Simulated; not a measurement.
# MgO (Fm-3m): V_O-Zn_Mg, q = −1, part 2 of 2

One charge state (−1) of a complex in MgO (Fm-3m), run in a cell of 54 host atoms with 1 site emptied and Zn put on another atom's site.

Plane-wave PAW DFT, r2SCAN; relaxation and single points of a defect supercell at fixed charge in a uniform background.

So far: Starting point; Relaxing the atoms, r2SCAN.

## (3) Levels and charges at this geometry

Level of this step: plane-wave PAW DFT, r2SCAN; single point of a charged defect supercell on the structure relaxed with r2SCAN; PAW set soft_1.

Defect states can disperse in a cell of this size, so the energy is taken again at a 2×2×2 shifted mesh, on the relaxed structure. This run also reports how far each state near the gap is spread, and the spin density at the nuclei.

The sampling is now a 2×2×2 shifted mesh.

qm1_M1.point/input.yaml reads:

```yaml
crystal:
  checkpoint: "../qm1_M1.relax.run"
  host: checkpoint
total_charge: -1
basis:
  ecutwfc: 500
  xc_grid: 2
hamiltonian:
  xc: r2scan
  pseudopotentials: { kind: paw, paw: { folder: soft_1 } }
kpoints:
  mp_grid: { grid: [2, 2, 2], shift: [0.5, 0.5, 0.5] }
magnetization:
  spin_polarized: true
  initial_magnetization: 1
  spin_locking: { lock_magnetization: hard }
scf:
  occupations: { method: fermi_dirac, width: 0.01 }
  max_iter: 60
output:
  forces: true
  eigenvalues: true
  charged_corrections:
    epsilon: 3.24
    static_epsilon: 10.37
    defect_position: [0.416667, 0.583333, 0.583333]
  eigenstates: { localisation: true }
  populations: true
  efg: {}
checkpoint:
  read: "../qm1_M1.relax.run"
  write: "../qm1_M1.point.run"
  compress: false
  write_wavefunctions: false
  write_every: 100000
```

Command:

```
dft run input.yaml --threads 4 --pin off --max-ram 15073MiB --backend cpu --events-out ev --progress --plain --runs-dir out
```

Numbers of over 12 decimals in the logs are rounded to 6 here.

The program printed:

```text
[...]
crystal.checkpoint: the structure is that of <dir>, a `relax` run, at its step 8: its result, under r2scan at a charge of -1 e; 53 atoms read, 0 with a starting moment; crystal.structure_sha256 for this input is
[...]
Crystal: 53 atoms, lattice volume = 502.776 Å³
Basis set: ecut = 500 eV, 12675 PW (Γ), exchange–correlation on 144×144×144 points (8 copies of the dense FFT grid, shifted against one another)
Bands: 268, of which v1, the nominal top of the filled ones, is band 215 counted from 1 (214 counted from 0)
Symmetry: 1 space group operations
[...]
k-points: 4 of 8 (time reversal used)
[...]
Stability of the state it starts from, as read at its close in the collinear treatment: not read, because the mixer in use, unlike msr1, does not test its closes by its own steps (another_mixer); its run was given moments
Starting moments: Σ|m| = 1 μB on 53 of 53 sites; this step starts from the density that it was given
[...]
SCF iter  11: F=-68265.082819 eV  HF=-68265.082819 eV  |F-HF|=5.50e-9  |Δ(HF+E_count)|=   3.80e-8  Δρ=1.34e-6 (↑1.32e-6 ↓1.34e-6)  dr2=2.13e-8  dr2_τ=2.69e-10  dr2_m=3.22e-10  M=1.000 μB ∫|m|=1.116 μB  ethr=2.33e-11  ⟨swp⟩=8.0  Hψ=7578  notcnv=0
SCF 1 converged in 11 iterations: F = -68265.082819 eV  dr2 = 2.13e-8
[...]
this state was not tested for a lower state beside it, because the mixer in use, unlike msr1, does not test its closes by its own steps (another_mixer; see scf.mixing.algorithm and scf.lower_state_search)
SCF converged after 11 iterations
Magnetization: 1.0000 μB (215.0000 up, 214.0000 down)
Absolute magnetization: 1.1180 μB (∫|ρ↑−ρ↓|, with the PAW one-centre terms)
[...]
Per-site moments (μB) at R_I (Å): [(0.00123911, 0.831414), (0.00160933, 0.866963), (0.00160387, 0.829805), [... 50 left out ...]
Free energy (F): -68265.082819 eV
[...]
Internal energy: -68265.082819 eV  (E = F + TS)
E sigma→0 (E₀):  -68265.082819 eV
Fermi energy:    13.504741 (↑ 13.619049, ↓ 11.883976) eV
[...]
--- Forces (eV/Å), atoms counted from 1 ---
  atom   1  Mg     0.00983044     0.00521635     0.00882081
  atom   2  O     -0.02464192     0.01358759     0.01602235
  [... 9 atoms left out ...]
  atom  12  O      0.05163871     0.04853305    -0.16455385
  [... 3 atoms left out ...]
  atom  16  O      0.05272406    -0.16478755     0.04759816
  [... 11 atoms left out ...]
  atom  28  Mg     0.12802616     0.06367825     0.08931957
  atom  29  O      0.00333455    -0.04029036     0.07943181
  [... 2 atoms left out ...]
  atom  32  Mg     0.12599263     0.08853979     0.06129523
  atom  33  O      0.00518948     0.07773994    -0.04010903
  atom  34  Zn    -0.05497839    -0.08990520    -0.09344965
  [... 11 atoms left out ...]
  atom  46  Mg    -0.11435438    -0.12807972    -0.03394960
  [... 3 atoms left out ...]
  atom  50  Mg    -0.11802111    -0.03379608    -0.12817591
  [... 1 atom left out ...]
  atom  52  Mg    -0.00141238     0.04569003     0.04380702
  [... 1 atom left out ...]
  max |Σ_I F_I| component: 2.25e-2 eV/Å
--- PAW observables at the nuclei: V_zz in 10²¹ V/m², potentials from the cell's mean, atoms counted from 1 ---
  [... 22 lines on atoms farther from the defect left out ...]
  atom  12  O  V_zz =    -0.489512   η = 0.9033   by run symmetry: allowed
            electrostatic potential = -624.575847 V   contact ρ = 2154.428404 e/Å³   contact ρ_s (e/Å³): all electrons +0.642588, valence +0.655921
  [... 6 lines on atoms farther from the defect left out ...]
  atom  16  O  V_zz =    -0.488607   η = 0.8981   by run symmetry: allowed
[...]
atom  28  Mg V_zz =    -0.461714   η = 0.4814   by run symmetry: allowed
[...]
atom  29  O  V_zz =    -0.999268   η = 0.3605   by run symmetry: allowed
[...]
atom  32  Mg V_zz =    -0.460895   η = 0.4891   by run symmetry: allowed
[...]
atom  33  O  V_zz =    -1.000908   η = 0.3651   by run symmetry: allowed
[...]
atom  34  Zn V_zz =    -3.012994   η = 0.1716   by run symmetry: allowed
[...]
atom  46  Mg V_zz =    +0.497895   η = 0.8249   by run symmetry: allowed
[...]
atom  50  Mg V_zz =    +0.498484   η = 0.8245   by run symmetry: allowed
[...]
atom  52  Mg V_zz =    -0.331250   η = 0.9007   by run symmetry: allowed
[...]
--- Charged-cell corrections in eV (Makov–Payne, q = -1.000 e, ε = 3.240 of the electrons, 10.370 with the ions) ---
[...]
E_corr1          = +0.807157  (monopole, q²α_M/2εL)
  F Makov-Payne    = n/a  (the rows are of the electrons' constant alone; dft place-levels tells what screens the charge)
[...]
--- Band table (eV; the first three rows and the last of 8) ---
[...]
[... further k-points left out ...]
--- Löwdin populations: 53 sites ---
  site symbol       q [e]    m [muB]
     0     Mg      8.4406     0.0027
     1      O      7.4303     0.0021
  [... 9 atoms left out ...]
    11      O      7.4320     0.0183
  [... 3 atoms left out ...]
    15      O      7.4320     0.0184
  [... 11 atoms left out ...]
    27     Mg      8.5687     0.0266
    28      O      7.4373     0.0316
  [... 2 atoms left out ...]
    31     Mg      8.5687     0.0266
    32      O      7.4373     0.0316
    33     Zn     11.2539     0.2854
  [... 11 atoms left out ...]
    45     Mg      8.5531     0.0028
  [... 3 atoms left out ...]
    49     Mg      8.5531     0.0028
  [... 1 atom left out ...]
    51     Mg      8.4542     0.0116
  [... 1 atom left out ...]
  spilling = 0.009925 (of n_electrons = 429.000000)
```

The job ended after 2.3 min (4 threads of Arm Neoverse V2, shared host; peak memory 3.9 GiB).

Under r2SCAN at a 2×2×2 shifted mesh the largest force component on this structure is 0.16 eV/Å, so it isn't at rest in these settings.

States next to the filling edge at the first k-point, on the run's own zero (eigenstates.tsv). The participation number counts the atoms that a state is spread over, of 53; bands count from 0.

| spin | band | energy (eV) | occupation | participation | largest share on | share |
| --- | --- | --- | --- | --- | --- | --- |
| down | 208 | 7.192 | 1.00 | 23.5 | O47 | 0.07 |
| down | 209 | 7.266 | 1.00 | 16.7 | O18 | 0.18 |
| down | 210 | 7.488 | 1.00 | 22.7 | O12 | 0.08 |
| down | 211 | 7.564 | 1.00 | 13.3 | O18 | 0.21 |
| down | 212 | 7.689 | 1.00 | 9.7 | O29 | 0.17 |
| down | 213 | 9.697 | 1.00 | 9.1 | Zn34 | 0.27 |
| down | 214 | 13.823 | 0.00 | 36.6 | Zn34 | 0.09 |
| down | 215 | 14.433 | 0.00 | 15.2 | Zn34 | 0.20 |
| down | 216 | 14.880 | 0.00 | 18.0 | Zn34 | 0.13 |
| down | 217 | 14.954 | 0.00 | 13.7 | Zn34 | 0.16 |
| down | 218 | 16.029 | 0.00 | 49.4 | Zn34 | 0.04 |
| up | 209 | 7.240 | 1.00 | 17.6 | O18 | 0.17 |
| up | 210 | 7.459 | 1.00 | 22.8 | O12 | 0.08 |
| up | 211 | 7.533 | 1.00 | 15.1 | O18 | 0.19 |
| up | 212 | 7.606 | 1.00 | 11.1 | O29 | 0.15 |
| up | 213 | 9.393 | 1.00 | 10.8 | Zn34 | 0.23 |
| up | 214 | 13.165 | 1.00 | 10.9 | Zn34 | 0.23 |
| up | 215 | 14.062 | 0.00 | 41.1 | Zn34 | 0.08 |
| up | 216 | 14.677 | 0.00 | 18.3 | Zn34 | 0.13 |
| up | 217 | 14.724 | 0.00 | 13.7 | Zn34 | 0.15 |
| up | 218 | 15.936 | 0.00 | 45.5 | Zn34 | 0.06 |
| up | 219 | 16.061 | 0.00 | 23.5 | Zn34 | 0.14 |

Under r2SCAN at the first k-point of a 2×2×2 shifted mesh, the highest filled state is spin up, spread over 11 of 53 atoms, and the lowest empty one, 0.66 eV above it, is spin down, spread over 37 of 53 atoms.

Valence electrons by atom (Löwdin), nearest atoms first, with the excess over far atoms of the same element, which can also hold differences between inequivalent host sites (the log counts sites from 0):

| atom | distance from the centre (Å) | electrons | excess |
| --- | --- | --- | --- |
| Zn34 | 0.63 | 11.254 | - |
| Mg50 | 2.37 | 8.553 | 0.113 |
| Mg46 | 2.37 | 8.553 | 0.113 |
| Mg32 | 2.38 | 8.569 | 0.128 |
| Mg28 | 2.39 | 8.569 | 0.128 |
| O16 | 2.45 | 7.432 | -0.002 |
| O12 | 2.45 | 7.432 | -0.002 |
| O33 | 2.52 | 7.437 | 0.004 |

The largest moments in the atoms' spheres: Zn34 0.12, O33 0.04, O29 0.04, Mg44 0.03, O22 0.02, O26 0.02 μB.

Isotropic hyperfine couplings from the contact spin densities (Fermi contact term with core polarisation, no dipolar part), the largest:

| atom | isotope | distance from the centre (Å) | contact spin density (e/Å³) | A (MHz) |
| --- | --- | --- | --- | --- |
| Zn34 | 67Zn | 0.63 | 24.9 | 1032.3 |
| O33 | 17O | 2.52 | 1.14 | -102.6 |
| O29 | 17O | 2.52 | 1.14 | -102.4 |
| Mg44 | 25Mg | 3.15 | 1.81 | -73.6 |
| O22 | 17O | 3.80 | 0.644 | -57.9 |
| O26 | 17O | 3.80 | 0.644 | -57.9 |
| O16 | 17O | 2.45 | 0.644 | -57.8 |
| O12 | 17O | 2.45 | 0.643 | -57.7 |
| O18 | 17O | 3.24 | 0.557 | -50.1 |
| O39 | 17O | 3.78 | 0.437 | -39.3 |

From the caveats of place-levels on the r2SCAN run of this state at a 2×2×2 shifted mesh, each cut to its opening words:

- charge −1 (1 μB): a band-filling correction moves a carrier to the host's band edge, which changes its energy by -0.120 eV
- charge −1 (1 μB): its alignment with the host at atomic sites is doubtful: the cell is too small to show whether the defect's potential has decayed: take a larger one
- charge −1 (1 μB): the far atoms show a dipole or second moment of the defect's charge, for which the correction takes or leaves out 1.063 eV: further moments aren't read, and [...]
- charge −1 (1 μB): flagged: stability check not made

## (4) What came out

| Item | Value |
| --- | --- |
| charge | −1 |
| total moment | 1.00 μB, locked in the input |
| energy gained in the first finished relaxation of this state as set up | 1.47 eV, from the randomly displaced start |
| largest displacement from the ideal sites | 0.42 Å |
| atoms nearest to the centre | Zn 0.63, Mg 2.37, Mg 2.37, Mg 2.38, Mg 2.39, O 2.45, O 2.45 Å |
| highest filled state at the first k-point | spin up, spread over 11 of 53 atoms |
| lowest empty state at the first k-point | 0.66 eV above it, spin down, spread over 37 of 53 atoms |

What this shows: At charge −1 the cell relaxes by 1.47 eV from its start (a figure that depends in part on that start) in its first finished relaxation; after the last one (r2SCAN) atoms stand up to 0.42 Å from the ideal sites; at the first k-point the highest filled state is spread over 11 of 53 atoms and the lowest empty one lies 0.66 eV above it. place-levels (r2SCAN) holds charge −1 at 1 μB, and puts (0/−1) at 6.02 eV (with band filling) above the valence top, with a gap of 5.68 eV. The energy fell by 1.471 eV from the randomly displaced start; against the sites as typed, Zn34 ends farthest off, by 0.42 Å. Against a neutral run at the same places, place-levels reads the difference in charge as narrow (1.19 Å where it is widest against the cell, wide from 1.26 Å); the carrier so read can be that of either run. Under r2SCAN at a 2×2×2 shifted mesh, the place-levels run that reads this state adds a band-filling term of -0.12 eV, which it does where it finds carriers beyond a band edge of the host. Limits: the images are only 8.9 Å apart; r2SCAN makes the gap too small and tends to spread out bound carriers; force components of up to 0.16 eV/Å remain in a run at the final settings.

[Logs are printed without paths, hosts, clocks, repeated set-up lines and the standing remarks that a program may print on its own settings, such as how far it seeks lower states.]

[Hosts, paths, dates, database ids (printed as entryN), source tags and the programs' standing remarks are cut or masked in the printed files.]

[A defect's name tells the site on which it was built; relaxed atoms can leave that site.]

[For some hosts the program warned that the k-mesh of the response run may be too coarse for force constants and the static dielectric constant; such warnings are not shown here.]
